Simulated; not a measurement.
# Charge state −3 of N_i (4-fold void) in AlN (F-43m), part 2 of 2

How does the lattice of AlN (F-43m) respond to N_i (4-fold void) at charge −3, and which states lie at the filling edge? The model is a cell of 54 host atoms with 1 N put in.

Plane-wave PAW DFT, r2SCAN; relaxation and single points of a defect supercell at fixed charge in a uniform background.

So far: The starting structure; Geometry, r2SCAN.

## 3. Single point on the relaxed structure

Level of this step: plane-wave PAW DFT, r2SCAN; single point of a charged defect supercell on the structure relaxed with r2SCAN.

Defect states can disperse in a cell of this size, so the energy is taken again at a 2×2×2 shifted mesh, on the relaxed structure. This run also reports how far each state near the gap is spread, and the spin density at the nuclei.

The sampling is now a 2×2×2 shifted mesh.

The input, qm3_M2.point/input.yaml:

```yaml
crystal:
  checkpoint: "../qm3_M2.relax.run"
  host: checkpoint
total_charge: -3
basis:
  ecutwfc: 500
  xc_grid: 2
hamiltonian:
  xc: r2scan
kpoints:
  mp_grid: { grid: [2, 2, 2], shift: [0.5, 0.5, 0.5] }
magnetization:
  spin_polarized: true
  initial_magnetization: 2
  spin_locking: { lock_magnetization: hard }
scf:
  occupations: { method: fermi_dirac, width: 0.01 }
  max_iter: 100
output:
  forces: true
  eigenvalues: true
  charged_corrections:
    epsilon: 4.64
    static_epsilon: 8.52
    defect_position: [0.25, 0.916667, 0.25]
  eigenstates: { localisation: true }
  populations: true
  efg: {}
checkpoint:
  read: "../qm3_M2.relax.run"
  write: "../qm3_M2.point.run"
  compress: false
  write_wavefunctions: false
  write_every: 100000
```

Started as:

```sh
dft run input.yaml --threads 4 --pin off --max-ram 7536MiB --backend cpu --events-out ev --progress --plain --runs-dir out
```

Numbers of over 12 decimals in the logs are rounded to 6 here.

The log of the run:

```text
[...]
crystal.checkpoint: the structure is that of <dir>, a `relax` run, at its step 10: its result, under r2scan at a charge of -3 e; 55 atoms read, 0 with a starting moment; crystal.structure_sha256 for this input is
[...]
Crystal: 55 atoms, lattice volume = 563.217 Å³
Basis set: ecut = 500 eV, 14331 PW (Γ), exchange–correlation on 144×144×144 points (8 copies of the dense FFT grid, shifted against one another)
Bands: 168, of which v1, the nominal top of the filled ones, is band 112 counted from 1 (111 counted from 0)
Symmetry: 1 space group operations
[...]
k-points: 4 of 8 (time reversal used)
[...]
Stability of the state it starts from, as read at its close in the collinear treatment: not read, because the mixer in use, unlike msr1, does not test its closes by its own steps (another_mixer); its run was given moments
Starting moments: Σ|m| = 2 μB on 55 of 55 sites; this step starts from the density that it was given
[...]
SCF iter  10: F=-25416.004702 eV  HF=-25416.004702 eV  |F-HF|=4.44e-10  |Δ(HF+E_count)|=   5.67e-8  Δρ=1.50e-6 (↑1.44e-6 ↓1.50e-6)  dr2=3.39e-8  dr2_τ=3.94e-10  dr2_m=9.90e-10  M=2.000 μB ∫|m|=2.163 μB  ethr=4.46e-11  ⟨swp⟩=15.8  Hψ=7983  notcnv=0
SCF 1 converged in 10 iterations: F = -25416.004702 eV  dr2 = 3.39e-8
[...]
this state was not tested for a lower state beside it, because the mixer in use, unlike msr1, does not test its closes by its own steps (another_mixer; see scf.mixing.algorithm and scf.lower_state_search)
SCF converged after 10 iterations
Magnetization: 2.0000 μB (113.0000 up, 111.0000 down)
Absolute magnetization: 2.1690 μB (∫|ρ↑−ρ↓|, with the PAW one-centre terms)
[...]
Per-site moments (μB) at R_I (Å): [(0.00154974, 0.741387), (0.00158594, 0.740161), (0.0023561, 0.742235), [... 52 left out ...]
Free energy (F): -25416.004702 eV
[...]
Internal energy: -25416.004702 eV  (E = F + TS)
E sigma→0 (E₀):  -25416.004702 eV
Fermi energy:    10.470808 (↑ 11.157604, ↓ 9.513897) eV
[...]
--- Forces (eV/Å), atoms counted from 1 ---
  atom   1  Al     0.04128910    -0.01526676     0.02128495
  atom   2  N     -0.07634271    -0.04348754    -0.05036333
  atom   3  Al    -0.01441091     0.08067181     0.06552361
  atom   4  N      0.04039427    -0.01759944     0.04091754
  [... 11 atoms left out ...]
  atom  16  N     -0.08303907    -0.06726837    -0.04228646
  [... 2 atoms left out ...]
  atom  19  Al     0.04284849     0.04189287     0.01719667
  atom  20  N      0.02673050     0.01273564    -0.02176041
  atom  21  Al     0.00315197     0.02519324     0.04017994
  [... 10 atoms left out ...]
  atom  32  N     -0.07242914    -0.06714348    -0.06094686
  atom  33  Al     0.07989754     0.00912963     0.05862986
  [... 21 atoms left out ...]
  atom  55  N     -0.04659733    -0.07139805    -0.07885567
  max |Σ_I F_I| component: 3.67e-2 eV/Å
--- PAW observables at the nuclei: V_zz in 10²¹ V/m², potentials from the cell's mean, atoms counted from 1 ---
  [... 2 lines on atoms farther from the defect left out ...]
  atom   2  N  V_zz =    -2.262424   η = 0.4582   by run symmetry: allowed
            electrostatic potential = -517.605563 V   contact ρ = 1409.538865 e/Å³   contact ρ_s (e/Å³): all electrons +0.021487, valence +0.022350
  atom   3  Al V_zz =    -4.050837   η = 0.3889   by run symmetry: allowed
[...]
atom   4  N  V_zz =    +1.038606   η = 0.5141   by run symmetry: allowed
[...]
atom  16  N  V_zz =    -2.609106   η = 0.2371   by run symmetry: allowed
[...]
atom  19  Al V_zz =    -3.260454   η = 0.3770   by run symmetry: allowed
[...]
atom  20  N  V_zz =    -2.254385   η = 0.4831   by run symmetry: allowed
[...]
atom  21  Al V_zz =    -4.232895   η = 0.3500   by run symmetry: allowed
[...]
atom  32  N  V_zz =    -0.494683   η = 0.0487   by run symmetry: allowed
[...]
atom  33  Al V_zz =    -3.513473   η = 0.3914   by run symmetry: allowed
[...]
atom  55  N  V_zz =    +9.791856   η = 0.0197   by run symmetry: allowed
[...]
--- Charged-cell corrections in eV (Makov–Payne, q = -3.000 e, ε = 4.640 of the electrons, 8.520 with the ions) ---
[...]
E_corr1          = +4.884205  (monopole, q²α_M/2εL)
  F Makov-Payne    = n/a  (the rows are of the electrons' constant alone; dft place-levels tells what screens the charge)
[...]
--- Band table (eV; the first three rows and the last of 8) ---
[...]
[... further k-points left out ...]
--- Löwdin populations: 55 sites ---
  site symbol       q [e]    m [muB]
     0     Al      1.9073     0.0142
     1      N      6.0941     0.0035
     2     Al      1.8932    -0.0092
     3      N      5.9910     0.2327
  [... 11 atoms left out ...]
    15      N      6.0777     0.0047
  [... 2 atoms left out ...]
    18     Al      1.8868    -0.0042
    19      N      6.0935     0.0034
    20     Al      1.8936    -0.0096
  [... 10 atoms left out ...]
    31      N      6.0399     0.1467
    32     Al      1.8978    -0.0047
  [... 21 atoms left out ...]
    54      N      6.0170     0.6049
  spilling = 0.009458 (of n_electrons = 224.000000)
```

Wall time 1.8 min (4 threads of Arm Neoverse V1, shared host); peak memory 3 GiB.

In the SCF lines HF is the Harris–Foulkes energy and dr2 the Hartree energy of the density residual, in eV; the loop may stop once dr2 is under the threshold and the program's other checks hold. Hψ counts applications of the Hamiltonian.

Under r2SCAN at a 2×2×2 shifted mesh the largest force component on this structure is 0.26 eV/Å, so it isn't at rest in these settings.

From eigenstates.tsv, first k-point; energies on the run's zero. The participation number counts the atoms that a state is spread over, of 55; bands count from 0.

| spin | band | energy (eV) | occupation | participation | largest share on | share |
| --- | --- | --- | --- | --- | --- | --- |
| down | 105 | 6.732 | 1.00 | 17.9 | N2 | 0.12 |
| down | 106 | 6.829 | 1.00 | 13.2 | N4 | 0.16 |
| down | 107 | 6.951 | 1.00 | 19.3 | N24 | 0.11 |
| down | 108 | 7.031 | 1.00 | 12.0 | N16 | 0.20 |
| down | 109 | 8.498 | 1.00 | 5.2 | N55 | 0.40 |
| down | 110 | 8.657 | 1.00 | 5.5 | N55 | 0.38 |
| down | 111 | 10.289 | 0.00 | 4.3 | N55 | 0.43 |
| down | 112 | 11.859 | 0.00 | 39.1 | Al15 | 0.05 |
| down | 113 | 11.980 | 0.00 | 47.2 | Al43 | 0.04 |
| down | 114 | 12.083 | 0.00 | 50.0 | Al23 | 0.03 |
| down | 115 | 12.255 | 0.00 | 50.7 | N48 | 0.03 |
| up | 107 | 6.913 | 1.00 | 18.0 | N24 | 0.12 |
| up | 108 | 6.995 | 1.00 | 10.9 | N16 | 0.22 |
| up | 109 | 8.286 | 1.00 | 5.5 | N55 | 0.38 |
| up | 110 | 8.472 | 1.00 | 5.9 | N55 | 0.36 |
| up | 111 | 8.585 | 1.00 | 4.7 | N55 | 0.37 |
| up | 112 | 10.653 | 1.00 | 15.9 | Al15 | 0.11 |
| up | 113 | 11.899 | 0.00 | 45.2 | Al43 | 0.04 |
| up | 114 | 11.993 | 0.00 | 49.5 | Al23 | 0.03 |
| up | 115 | 12.175 | 0.00 | 48.9 | N48 | 0.03 |
| up | 116 | 12.455 | 0.00 | 48.1 | Al43 | 0.04 |
| up | 117 | 12.738 | 0.00 | 49.1 | Al11 | 0.03 |

Under r2SCAN at the first k-point of a 2×2×2 shifted mesh, the highest filled state is spin up, spread over 16 of 55 atoms, and the lowest empty one, 0.36 eV below it, is spin down, spread over 4 of 55 atoms.

Valence electrons by atom (Löwdin), nearest atoms first, with the excess over far atoms of the same element, which can also hold differences between inequivalent host sites (the log counts sites from 0):

| atom | distance from the centre (Å) | electrons | excess |
| --- | --- | --- | --- |
| N55 | 0.06 | 6.017 | -0.072 |
| Al19 | 1.77 | 1.887 | -0.022 |
| Al33 | 1.80 | 1.898 | -0.011 |
| Al3 | 1.82 | 1.893 | -0.015 |
| Al21 | 1.83 | 1.894 | -0.015 |
| N32 | 2.26 | 6.040 | -0.049 |
| N4 | 2.29 | 5.991 | -0.098 |
| N2 | 2.41 | 6.094 | 0.005 |

The largest moments in the atoms' spheres: N55 0.43, N4 0.18, N32 0.11, N10 0.02, N46 0.02, N50 0.02 μB.

Contact couplings A = (2/3) μ0 ge μB gN μN ρs / (2S h), for each element's most abundant magnetic isotope:

| atom | isotope | distance from the centre (Å) | contact spin density (e/Å³) | A (MHz) |
| --- | --- | --- | --- | --- |
| N4 | 14N | 2.29 | 1.09 | 26.1 |
| N32 | 14N | 2.26 | 0.875 | 20.9 |
| N55 | 14N | 0.06 | 0.483 | 11.6 |
| Al15 | 27Al | 3.76 | 0.133 | 11.5 |
| N10 | 14N | 4.84 | 0.470 | 11.3 |
| N46 | 14N | 4.84 | 0.470 | 11.2 |
| N52 | 14N | 4.88 | 0.438 | 10.5 |
| Al51 | 27Al | 3.77 | 0.108 | 9.4 |
| N50 | 14N | 3.77 | 0.364 | 8.7 |
| N14 | 14N | 3.75 | 0.364 | 8.7 |

From the caveats of place-levels on the r2SCAN run of this state at a 2×2×2 shifted mesh, each cut to its opening words:

- charge −3 (2 μB): it parts from the run at its places by a charge that spreads by about 1.9 Å along one vector (1.3 Å or more is wide), by its potential at epsilon 4.64, taken [...]
- charge −3 (2 μB): the host's ions (past the first shell or, of a walk that freed a part, those that it held) aren't shown at rest: they stand up to 0.143 Å off their sites, 0.83 [...]
- charge −3 (2 μB): the far atoms show a dipole or second moment of the defect's charge, for which the correction takes or leaves out 0.176 eV: further moments aren't read, and [...]
- charge −3 (2 μB): its displacements don't fall off away from the defect: farther atoms stand 0.034 Å off the host's places
- charge −3 (2 μB): its moments are held at its close (magnetization.spin_locking), by a field of 0.182 eV a Bohr magneton, and its energy and levels are of the state that this [...]
- charge −3 (2 μB): flagged: stability check not made

## 4. Summary of results

| Item | Value |
| --- | --- |
| charge | −3 |
| total moment | 2.00 μB, locked in the input |
| energy over the lowest state of this charge, uncorrected | 1.67 eV |
| energy gained in the first finished relaxation of this state as set up | 4.50 eV, from the start as set up |
| largest displacement from the places given at the start | 0.27 Å |
| neighbours of N55 | Al 1.79, Al 1.80, Al 1.81, Al 1.82, N 2.24, N 2.31 Å |
| highest filled state at the first k-point | spin up, spread over 16 of 55 atoms |
| lowest empty state at the first k-point | 0.36 eV below it, spin down, spread over 4 of 55 atoms |

At charge −3 the cell relaxes by 4.50 eV from its start (a figure that depends in part on that start) in its first finished relaxation; after the last one (r2SCAN) atoms stand up to 0.27 Å from the places given at the start; at the first k-point the highest filled state is spread over 16 of 55 atoms and the lowest empty one lies 0.36 eV below it. place-levels (r2SCAN) holds charge −3 at 0 μB (lowest) and 2 μB (1.62 eV over the lowest), and puts (−2/−3) at 4.34 eV above the valence top, with a gap of 3.93 eV. Another run of this charge, with another spin or start, lies 1.67 eV lower under r2SCAN at a 2×2×2 shifted mesh, so this is not the ground state. The energy fell by 4.499 eV from the randomly displaced start; against the sites as typed, N34 ends farthest off, by 0.27 Å, once the mean shift is taken out. What this leaves open: r2SCAN makes the gap too small and tends to spread out bound carriers; force components of up to 0.26 eV/Å remain in a run at the final settings.

[Logs are printed without paths, hosts, clocks, repeated set-up lines and the standing remarks that a program may print on its own settings, such as how far it seeks lower states.]

[Hosts, paths, dates, database ids (printed as entryN), source tags and the programs' standing remarks are cut or masked in the printed files.]

[A defect's name tells the site on which it was built; relaxed atoms can leave that site.]

[For some hosts the program warned that the k-mesh of the response run may be too coarse for force constants and the static dielectric constant; such warnings are not shown here.]
